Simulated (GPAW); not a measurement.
# The G₀W₀ gap of gallium phosphide from self-energies at the two band edges

Gallium phosphide in the zinc-blende structure is a material for light-emitting diodes and optical windows, so its band gap decides which light it emits and which it lets through. The local-density approximation (LDA) usually puts such gaps too low. The G₀W₀ method corrects them by replacing the exchange-correlation potential with a self-energy $\Sigma(E)$, which depends on the energy of the electron. How do the matrix elements of $\Sigma$ at the two band edges change the LDA gap, and how much is lost when the frequency dependence of the screening is reduced to a single plasmon pole?

The gap is indirect: the valence top lies at Γ, and the lowest conduction state on the mesh lies at X.

| quantity | symbol | value | unit | origin |
| --- | --- | --- | --- | --- |
| origin of the cell | $\text{cell}$ | measured (diffraction) | – | structure |
| k-point mesh of the calculation | $\mathbf{k}$ | 4×4×4 | – | setting of the run |
| bands in the sums | $N_b$ | 128 | – | setting of the run |
| cutoff of the screening | $E^\chi$ | 125 | eV | setting of the run |
| frequency treatment | $\omega$ | Godby-Needs plasmon pole | – | setting of the run |
| k-point of the valence-band top (fractional) | $\mathbf{k}_v$ | (0, 0, 0) | – | computed [1] |
| Kohn-Sham level, valence-band top | $\varepsilon_v$ | 4.711 | eV | computed [1] |
| exchange self-energy, valence-band top | $\Sigma^x_v$ | −16.628 | eV | computed [1] |
| correlation self-energy at the Kohn-Sham level, valence-band top | $\Sigma^c_v$ | 1.072 | eV | computed [1] |
| exchange-correlation potential, valence-band top | $V^{xc}_v$ | −15.047 | eV | computed [1] |
| renormalisation factor, valence-band top | $Z_v$ | 0.776 | – | computed [1] |
| k-point of the conduction-band bottom (fractional) | $\mathbf{k}_c$ | (0.5, 0.5, 0) | – | computed [1] |
| Kohn-Sham level, conduction-band bottom | $\varepsilon_c$ | 6.224 | eV | computed [1] |
| exchange self-energy, conduction-band bottom | $\Sigma^x_c$ | −6.455 | eV | computed [1] |
| correlation self-energy at the Kohn-Sham level, conduction-band bottom | $\Sigma^c_c$ | −3.813 | eV | computed [1] |
| exchange-correlation potential, conduction-band bottom | $V^{xc}_c$ | −10.622 | eV | computed [1] |
| renormalisation factor, conduction-band bottom | $Z_c$ | 0.803 | – | computed [1] |

[1] Computed: GPAW 26.7.0, G0W0 on LDA, plane waves, PAW.

## A student's solution (it contains a mistake)

The Kohn-Sham gap is

$$E_g^{KS}=\varepsilon_c-\varepsilon_v=6.224-4.711=1.513\ \text{eV}.$$

G₀W₀ takes out $V^{xc}$ and puts in $\Sigma=\Sigma^x+\Sigma^c$, so each level moves by $\Delta=\Sigma^x+\Sigma^c-V^{xc}$:

$$\Delta_v=-16.628+1.072+15.047=-0.509\ \text{eV},$$

$$\Delta_c=-6.455-3.813+10.622=0.354\ \text{eV}.$$

The gap opens by the difference of the two shifts:

$$\delta E_g=0.354-(-0.509)=0.863\ \text{eV},$$

$$E_g^{GW}=1.513+0.863=2.376\ \text{eV}.$$

## Tutor's comments: at which energy?

The first three results are right. The mistake is in the opening of the gap. The correlation self-energies in the table are taken at the Kohn-Sham levels, but the electron has the quasiparticle energy, and $\Sigma$ must be taken there.

The Kohn-Sham equation and the quasiparticle equation differ only in that one holds $V^{xc}$ and the other $\Sigma(E)$. If the Kohn-Sham orbitals are kept and the difference is treated to first order, then

$$E=\varepsilon+\langle\Sigma(E)-V^{xc}\rangle .$$

The unknown $E$ stands on both sides. For a small shift, $\Sigma$ can be expanded to first order about $\varepsilon$, with slope $\Sigma'$:

$$E-\varepsilon=\Delta+\Sigma'\,(E-\varepsilon)\quad\Rightarrow\quad E=\varepsilon+Z\Delta,\qquad Z=\frac{1}{1-\Sigma'} .$$

Near the gap the slope is negative, so $Z$ lies between 0 and 1. The student's formula is the limit $\Sigma'=0$, a self-energy that doesn't depend on energy.

## How it could have been noticed

The answer can be put back into the equation. At the valence edge the slope is

$$\Sigma'_v=1-\frac{1}{Z_v}=1-\frac{1}{0.776}=-0.289 .$$

A downward shift of about 0.5 eV therefore raises $\Sigma$ by roughly 0.15 eV, and the right-hand side returns a shift nearer −0.4 eV than the −0.5 eV put in. The student's level doesn't solve its own equation. A shift of −0.4 eV does: $\Sigma$ rises by about 0.1 eV, and −0.5 + 0.1 gives −0.4 again.

## The working redone

With each shift multiplied by its own $Z$,

$$\delta E_g=Z_c\Delta_c-Z_v\Delta_v=0.803\times0.354-0.776\times(-0.509)=0.6792\ \text{eV},$$

$$E_g^{GW}=E_g^{KS}+\delta E_g=1.513+0.6792=2.192\ \text{eV}.$$

The valence edge goes down by about 0.4 eV and the conduction edge up by about 0.3 eV.

This modest opening is what remains of two large effects. Bare exchange doesn't depend on energy and needs no $Z$. Alone, it would give

$$E_g^x=1.513+(-6.455+10.622)-(-16.628+15.047)=7.261\ \text{eV}.$$

The share of that opening which survives is

$$f=\frac{\delta E_g}{E_g^x-E_g^{KS}}=\frac{0.6792}{7.261-1.513}=0.118 .$$

Screening, which enters through $\Sigma^c$, removes nearly all the rest: the difference $\Sigma^c_c-\Sigma^c_v$ is −4.885 eV. One per cent of this closing is worth about 0.04 eV in the final gap, so small relative errors in the screening matter.

## Against full frequency dependence

| quantity | by hand | reference | unit | hand value less reference |
| --- | --- | --- | --- | --- |
| gap on the mesh, against the same calculation with full frequency dependence | 2.192 | 2.228 (a) | eV | −0.036 |

(a) Full calculation, as in [1].

The plasmon-pole gap is 0.036 eV too low against the full-frequency one. That is under two per cent of the gap, but about five per cent of the opening, which is the fairer measure because both runs start from the same LDA gap.

The cause is the plasmon pole, since the two runs differ only in their treatment of frequency. Exchange and $V^{xc}$ are untouched by it, so the miss enters through $\Sigma^c$ and its slope. The full-frequency calculation shows that the plasmon pole makes the closing by correlation about one per cent too large, while its slightly larger $Z$ factors offset part of the effect. A pole fitted at zero and at one imaginary frequency can be this good here because the edge states of an sp-bonded crystal feel mostly the screening summed over frequency, and little of its detailed structure.

The student's gap lies about 0.15 eV above the reference, about four times the plasmon-pole miss and on the other side. For this crystal, leaving out $Z$ does more harm than simplifying the frequency dependence.

## What the agreement doesn't cover

The reference is itself a G₀W₀ calculation on LDA orbitals, with the same mesh and basis. Errors common to both runs largely drop out of the comparison. The 4×4×4 mesh is coarse and can overstate the screening, which would make both gaps too small. Given the sensitivity found above, an excess of only a few per cent would outweigh the plasmon-pole error. The close match therefore supports the plasmon pole, and neither gap is a converged prediction for the crystal.

The mesh also misses a detail of the band structure: the conduction minimum of GaP lies slightly away from X, towards Γ. The usual remedy is a scissors correction, which adds $\delta E_g$ to the LDA gap found on a dense path. It assumes that the shift hardly changes between X and the nearby minimum.

## A rule of thumb

For the band edges of an sp-bonded semiconductor like this one, about four fifths of the opening computed at the Kohn-Sham levels survives; leaving out $Z$ overstates the opening by roughly a quarter. The rule needs shifts small enough for $\Sigma$ to be nearly straight between $\varepsilon$ and $E$. It shouldn't be carried to localised d or f states, where $Z$ can be much smaller and the linear expansion itself can fail.

Wall times in the study that this comes from, which may hold more runs than are used here (GPAW, LDA, GaP, 2 atoms, k-mesh 4×4×4, cutoff 450 eV), all on 4 MPI ranks of Arm Neoverse V1, shared host:

| run | bands | screening cutoff | frequencies | wall time |
| --- | --- | --- | --- | --- |
| states at fixed density | 138 | – | – | 4.8 s |
| G0W0 | 128 | 125 eV | plasmon pole | 19 s |
| G0W0 | 128 | 125 eV | full frequency | 53 s |
| G0W0 | 128 | 125 eV | – | 32 s |

Each time is that of one step. Some steps read the files of earlier runs, which need not all be listed here.

[Starting structures of one or more of these runs were taken from the Crystallography Open Database.]
